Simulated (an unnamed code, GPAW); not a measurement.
# AgAs3 (model structure): optical spectrum from first principles, part 2 of 3

Aim: the dielectric function of AgAs3 (model structure), and the optical constants that follow from it. The cell was made here by substitution or stacking, whether or not such a phase is known. It was built so: All Au replaced by Ag and Sb replaced by As in the Im-3m structure of Sb3Au. The cell is first relaxed with the unnamed code.

GPAW 26.7.0; DFT, LDA, plane-wave PAW (GPAW data sets), scalar-relativistic, RPA, optical limit.

So far: Starting point; Relaxation.

**3. Ground state**

The self-consistent density comes first; it also tells whether there is a gap, which decides the occupations and the need for a Drude term.

This step: DFT, LDA, plane-wave PAW (GPAW data sets), scalar-relativistic, ground state (GPAW 26.7.0).

Input file gs.py:

```python
from ase import Atoms
from ase.dft.bandgap import bandgap
from gpaw import GPAW, PW, FermiDirac

atoms = Atoms(['Ag', 'As', 'As', 'As'],
              cell=[[-2.644494724500, 2.644494724500, 2.644494724500],
                    [2.644494724500, -2.644494724500, 2.644494724500],
                    [2.644494724500, 2.644494724500, -2.644494724500]],
              scaled_positions=[[1.000000000000, 0.000000000000, 0.000000000000],
                                [0.500000000000, 0.500000000000, 0.000000000000],
                                [0.500000000000, 0.000000000000, 0.500000000000],
                                [0.000000000000, 0.500000000000, 0.500000000000]],
              pbc=[True, True, True])
atoms.calc = GPAW(mode=PW(450), xc='LDA', kpts={'size': (6, 6, 6), 'gamma': True},
                  occupations=FermiDirac(0.05), maxiter=150, txt='gs.txt')
print('energy (eV)', atoms.get_potential_energy())
print('Fermi level (eV)', atoms.calc.get_fermi_level())
print('valence electrons', atoms.calc.get_number_of_electrons())
print('gap (eV)', bandgap(atoms.calc, output=None)[0])
print('direct gap (eV)', bandgap(atoms.calc, direct=True, output=None)[0])
atoms.calc.write('gs.gpw')
```

Command:

```bash
> OMP_NUM_THREADS=1 python gs.py
```

Numbers of over 12 decimals in the logs are rounded to 6 here.

What it wrote:

```text
__  _  _
 | _ |_)|_||  |
 |__||  | ||/\| - 26.7.0

Versions:
  Python: 3.12.14
  ASE:    3.29.0
  Numpy:  2.5.5
  Scipy:  1.18.1
  Libxc:  7.0.0

Input parameters:
  mode=PW(ecut=450.000000),
  kpts=MonkhorstPack(size=(6, 6, 6), gamma=True),
  maxiter=150,
  occupations=Occupations(name='fermi-dirac', width=0.05, fixmagmom=False),
  xc=XC(name='LDA')

Diagonalizing LCAO Hamiltonian
Converting LCAO to pw mode

         Ag
              As

               As
                    As

Atoms  # Å, Bohr magnetons
|   | symbol |         x |        y |        z |    initial magnetic moments |
| 0 |     Ag | -2.644495 | 2.644495 | 2.644495 | ( 0.0000,  0.0000,  0.0000) |
| 1 |     As |  0.000000 | 0.000000 | 2.644495 | ( 0.0000,  0.0000,  0.0000) |
| 2 |     As |  0.000000 | 2.644495 | 0.000000 | ( 0.0000,  0.0000,  0.0000) |
| 3 |     As |  2.644495 | 0.000000 | 0.000000 | ( 0.0000,  0.0000,  0.0000) |

Unit cell  # Å
| periodic |         x |         y |         z |  lengths |     angles |
|      yes | -2.644495 |  2.644495 |  2.644495 | 4.580399 | 109.471221 |
|      yes |  2.644495 | -2.644495 |  2.644495 | 4.580399 | 109.471221 |
|      yes |  2.644495 |  2.644495 | -2.644495 | 4.580399 | 109.471221 |

Number of symmetries: 48
Symmetry operations  # r_c * U_cc + t_c -> r_c
|    | kind |            matrix            |
|  0 |  σ   |  1, 1, 1,  0, 0,-1,  0,-1, 0 |
|  1 |  C4  |  1, 1, 1,  0, 0,-1, -1, 0, 0 |
|  2 |  C2  |  1, 1, 1,  0,-1, 0,  0, 0,-1 |
|  3 |  S6  |  1, 1, 1,  0,-1, 0, -1, 0, 0 |
|  4 |  S6  |  1, 1, 1, -1, 0, 0,  0, 0,-1 |
|  5 |  C4  |  1, 1, 1, -1, 0, 0,  0,-1, 0 |
|  6 |  E   |  1, 0, 0,  0, 1, 0,  0, 0, 1 |
|  7 |  σ   |  1, 0, 0,  0, 1, 0, -1,-1,-1 |
|  8 |  σ   |  1, 0, 0,  0, 0, 1,  0, 1, 0 |
|  9 |  C3  |  1, 0, 0,  0, 0, 1, -1,-1,-1 |
| 10 |  C3  |  1, 0, 0, -1,-1,-1,  0, 1, 0 |
| 11 |  σ   |  1, 0, 0, -1,-1,-1,  0, 0, 1 |
| 12 |  σ   |  0, 1, 0,  1, 0, 0,  0, 0, 1 |
| 13 |  C2  |  0, 1, 0,  1, 0, 0, -1,-1,-1 |
| 14 |  C3  |  0, 1, 0,  0, 0, 1,  1, 0, 0 |
| 15 |  S4  |  0, 1, 0,  0, 0, 1, -1,-1,-1 |
| 16 |  S4  |  0, 1, 0, -1,-1,-1,  1, 0, 0 |
| 17 |  C3  |  0, 1, 0, -1,-1,-1,  0, 0, 1 |
| 18 |  C3  |  0, 0, 1,  1, 0, 0,  0, 1, 0 |
| 19 |  S4  |  0, 0, 1,  1, 0, 0, -1,-1,-1 |
| 20 |  σ   |  0, 0, 1,  0, 1, 0,  1, 0, 0 |
| 21 |  C3  |  0, 0, 1,  0, 1, 0, -1,-1,-1 |
| 22 |  C2  |  0, 0, 1, -1,-1,-1,  1, 0, 0 |
| 23 |  S4  |  0, 0, 1, -1,-1,-1,  0, 1, 0 |
| 24 |  C4  |  0, 0,-1,  1, 1, 1,  0,-1, 0 |
| 25 |  σ   |  0, 0,-1,  1, 1, 1, -1, 0, 0 |
| 26 |  S6  |  0, 0,-1,  0,-1, 0,  1, 1, 1 |
| 27 |  C2  |  0, 0,-1,  0,-1, 0, -1, 0, 0 |
| 28 |  C4  |  0, 0,-1, -1, 0, 0,  1, 1, 1 |
| 29 |  S6  |  0, 0,-1, -1, 0, 0,  0,-1, 0 |
| 30 |  S6  |  0,-1, 0,  1, 1, 1,  0, 0,-1 |
| 31 |  C4  |  0,-1, 0,  1, 1, 1, -1, 0, 0 |
| 32 |  C4  |  0,-1, 0,  0, 0,-1,  1, 1, 1 |
| 33 |  S6  |  0,-1, 0,  0, 0,-1, -1, 0, 0 |
| 34 |  σ   |  0,-1, 0, -1, 0, 0,  1, 1, 1 |
| 35 |  C2  |  0,-1, 0, -1, 0, 0,  0, 0,-1 |
| 36 |  C2  | -1, 0, 0,  1, 1, 1,  0, 0,-1 |
| 37 |  S6  | -1, 0, 0,  1, 1, 1,  0,-1, 0 |
| 38 |  S6  | -1, 0, 0,  0, 0,-1,  1, 1, 1 |
| 39 |  C2  | -1, 0, 0,  0, 0,-1,  0,-1, 0 |
| 40 |  C2  | -1, 0, 0,  0,-1, 0,  1, 1, 1 |
| 41 |  i   | -1, 0, 0,  0,-1, 0,  0, 0,-1 |
| 42 |  S4  | -1,-1,-1,  1, 0, 0,  0, 1, 0 |
| 43 |  C3  | -1,-1,-1,  1, 0, 0,  0, 0, 1 |
| 44 |  C3  | -1,-1,-1,  0, 1, 0,  1, 0, 0 |
| 45 |  σ   | -1,-1,-1,  0, 1, 0,  0, 0, 1 |
| 46 |  S4  | -1,-1,-1,  0, 0, 1,  1, 0, 0 |
| 47 |  C2  | -1,-1,-1,  0, 0, 1,  0, 1, 0 |

BZ-sampling:
  Number of BZ points: 216
  Number of IBZ points: 16

  Monkhorst-Pack size: [6, 6, 6]
  Monkhorst-Pack shift: [0.083333, 0.083333, 0.083333]

K-points  # in reciprocal-cell coordinates
|     |                                coordinates |     weight |
|   0 | (  0.00000000,   0.00000000,   0.00000000) | 0.00462963 |
|   1 | (  0.16666667,   0.00000000,   0.00000000) | 0.05555556 |
|   2 | (  0.16666667,   0.16666667,  -0.16666667) | 0.02777778 |
|   3 | (  0.33333333,   0.00000000,  -0.16666667) | 0.11111111 |
|   4 | (  0.33333333,   0.00000000,   0.00000000) | 0.05555556 |
|   5 | (  0.33333333,   0.16666667,  -0.16666667) | 0.11111111 |
|   6 | (  0.33333333,   0.33333333,  -0.33333333) | 0.02777778 |
|   7 | (  0.33333333,   0.33333333,   0.16666667) | 0.05555556 |
|   8 | (  0.33333333,   0.33333333,   0.33333333) | 0.03703704 |
|   9 | (  0.50000000,   0.16666667,   0.16666667) | 0.03703704 |
| ... |                                            |            |
|  15 | (  0.50000000,   0.50000000,   0.50000000) | 0.00462963 |

Plane wave coefficients: 1638
Cutoff: 450.000000 eV

Spin-components: 1 (collinear spins)
Bands:           24
Projectors:      21
Spin-degeneracy: 2
Datatype:        complex128

Parallelization:
  kpt:    1
  domain: 1
  band:   1

Density:
  Valence electrons: 32.0
  Components: 1
  Grid points: [24 24 24]
  Charge: 0.0  # |e|

Potential:
  Grid points: [24 24 24]

species:
  Ag:
    name:    Silver
    id:
    Z:       47.0
    valence: 17
    core:    30
    charge:  0.0  # [|e|]
    compensation charges:
      type: gauss
      rc: 0.40  # [Å]
      lmax: 2
    cutoffs:
      filter: 2.35  # [Å]
      core: 2.19  # [Å]
    projectors
    | kind |    occ | energy [eV] | rcut [Å] |
    |   5s |  1.000 |      -4.708 |    1.286 |
    |   4p |  6.000 |     -58.678 |    1.328 |
    |   5p |  0.000 |      -0.844 |    1.328 |
    |   4d | 10.000 |      -7.664 |    1.180 |
    |    s |        |      22.503 |    1.286 |
    |    d |        |      19.547 |    1.180 |

    Using partial waves for Ag as LCAO basis

  As:
    name:    Arsenic
    id:
    Z:       33.0
    valence: 5
    core:    28
    charge:  0.0  # [|e|]
    compensation charges:
      type: gauss
      rc: 0.33  # [Å]
      lmax: 2
    cutoffs:
      filter: 1.87  # [Å]
      core: 2.96  # [Å]
    projectors
    | kind |    occ | energy [eV] | rcut [Å] |
    |   4s |  2.000 |     -14.691 |    1.058 |
    |   4p |  3.000 |      -5.342 |    1.058 |
    |    s |        |      12.520 |    1.058 |
    |    p |        |      21.869 |    1.058 |
    |    d |        |       0.000 |    1.058 |

    Using partial waves for As as LCAO basis

Reference energy: -328724.255725  # eV

eigensolver:
  PPCG
  Converge bands: occupied
  niter=2

density mixing:
  MSR1-Mixer
  Pratt-step length: 0.05
  Maximum mixing coefficient: 0.75
  Old densities: 10
  SVD Regularization: 0.005
  Good broyden scale: 1.0
  Trust region scale: 1.0
  Backstep threshold: 4.0
  History deletion threshold: 6.0
  Fourier metric: weight=20.0, sigma=0.015

occupation numbers:
  Fermi-Dirac:
    width: 0.0500  # eV

poisson solver:
  ecut: 3600.000000  # eV

xc functional:
  name: None

convergence criteria:
- Maximum [total energy] change in last 3 cyles: 0.0005 eV / valence electron
- Maximum integral of absolute [dens]ity change: 0.0001 electrons / valence electron
- Maximum integral of absolute [eigenst]ate change: 4e-08 eV^2 / valence electron
maximum number of iterations: 150

SCF iterations
|iter     |      energy | eigst |  dens |
|iter:   1||  -20.360578 | -0.23 |       |
|iter:   2||  -20.017339 | -2.51 | -1.23 |
|iter:   3||  -19.504093 | -1.79 | -1.31 |
|iter:   4||  -19.488443 | -3.84 | -1.70 |
|iter:   5||  -19.478907 | -4.04 | -1.90 |
|iter:   6||  -19.478820c| -5.67 | -3.13 |
|iter:   7||  -19.478814c| -6.67 | -3.58 |
|iter:   8||  -19.478816c| -8.09c| -4.25c|

Converged in 8 steps
Energy contributions relative to reference atoms: (reference = -328724.255725)

Energy contributions:
  Kinetic:          26.242543
  Coulomb:         -24.716554
  Zero:              0.142214
  External:          0.000000
  Xc:              -21.135521
  Entropy:          -0.022994
  Spinorbit:         0.000000
  ----------------------------
  Free energy:     -19.490313
  Extrapolated:    -19.478816

dipole moment: (-17.201526, -17.201526, -17.201526)  # |e|*Ang

Fermi level: 7.748
Eigenvalues  # (at kpt = [0.000, 0.000, 0.000])
| band index |      eig [eV] | occ [0-2] |
|          0 |       -48.222 |     2.000 |
|        ... |               |           |
|          9 |         3.422 |     2.000 |
|         10 |         3.422 |     2.000 |
|         11 |         3.422 |     2.000 |
|         12 |         3.637 |     2.000 |
|         13 |         3.637 |     2.000 |
|         14 |         5.925 |     2.000 |
|         15 |         5.925 |     2.000 |
|         16 |         5.925 |     2.000 |
|         17 |         9.055 |     0.000 |
|         18 |        12.091 |     0.000 |
|         19 |        12.091 |     0.000 |
|         20 |        12.091 |     0.000 |
|         21 |        13.927 |     0.000 |
|         22 |        13.927 |     0.000 |
|         23 |        13.927 |     0.000 |

No gap
No difference between direct/indirect transitions

--- standard output ---
energy (eV) -19.478816
Fermi level (eV) 7.747863
valence electrons 32.0
gap (eV) 0.0
direct gap (eV) 0.0
```

Numbers from this step:

* energy: -19.48 eV
* Fermi energy: 7.748 eV
* electrons: 32

There are states at the Fermi level within the smearing, so the occupations stay smeared and the carriers get a Drude term.

**4. Bands for the response**

At the fixed density, many empty bands are solved on the mesh of the response, since the spectrum sums over them.

This step: DFT, LDA, plane-wave PAW (GPAW data sets), scalar-relativistic, bands at fixed density (GPAW 26.7.0).

Input file nscf.py:

```python
from ase.dft.bandgap import bandgap
from gpaw import GPAW, FermiDirac

calc = GPAW('gs.gpw').fixed_density(kpts={'size': (12, 12, 12), 'gamma': True}, nbands=58, convergence={'bands': 52},
                                    occupations=FermiDirac(0.05), txt='nscf.txt')
print('gap (eV)', bandgap(calc, output=None)[0])
print('direct gap (eV)', bandgap(calc, direct=True, output=None)[0])
print('top band over the Fermi level (eV)', min(calc.get_eigenvalues(kpt=k)[51] for k in range(len(calc.get_ibz_k_points()))) - calc.get_fermi_level())
calc.write('full.gpw', mode='all')
```

Command:

```bash
> OMP_NUM_THREADS=1 python nscf.py
```

What it wrote:

```text
Diagonalizing LCAO Hamiltonian
Converting LCAO to pw mode
convergence criteria:
- Maximum integral of absolute [eigenst]ate change: 4e-08 eV^2 / valence electron
maximum number of iterations: 150

SCF iterations
|iter     |      energy | eigst |  dens |
|iter:   1||             | +3.40 |       |
|iter:   2||             | +2.15 |       |
|iter:   3||             | +1.02 |       |
|iter:   4||             | -0.34 |       |
|iter:   5||             | -1.34 |       |
|iter:   6||             | -2.41 |       |
|iter:   7||             | -3.18 |       |
|iter:   8||             | -4.15 |       |
|iter:   9||             | -4.89 |       |
|iter:  10||             | -5.80 |       |
|iter:  11||             | -6.38 |       |
|iter:  12||             | -6.86 |       |
|iter:  13||             | -7.25 |       |
|iter:  14||             | -7.63c|       |
SCF steps: 14
  __  _  _
 | _ |_)|_||  |
 |__||  | ||/\| - 26.7.0

Versions:
  Python: 3.12.14
  ASE:    3.29.0
  Numpy:  2.5.5
  Scipy:  1.18.1
  Libxc:  7.0.0

Input parameters:
  mode=PW(ecut=450.000000),
  convergence={'bands': 52},
  gpts=array([24, 24, 24]),
  kpts=MonkhorstPack(size=(12, 12, 12), gamma=True),
  maxiter=150,
  nbands=58,
  occupations=Occupations(name='fermi-dirac', width=0.05, fixmagmom=False),
  parallel={},
  xc=XC(name='LDA')

--- standard output ---
gap (eV) 0.0
direct gap (eV) 0.0
top band over the Fermi level (eV) 27.528868
```

[end of part 2 of 3]

[Machine, clock and banner lines and Python warnings are left out of the logs.]

[Logs are printed without paths, hosts, clocks, repeated set-up lines and the standing remarks that a program may print on its own settings, such as how far it seeks lower states.]

[Hosts, paths, dates, database ids (printed as entryN), source tags and the programs' standing remarks are cut or masked in the printed files.]
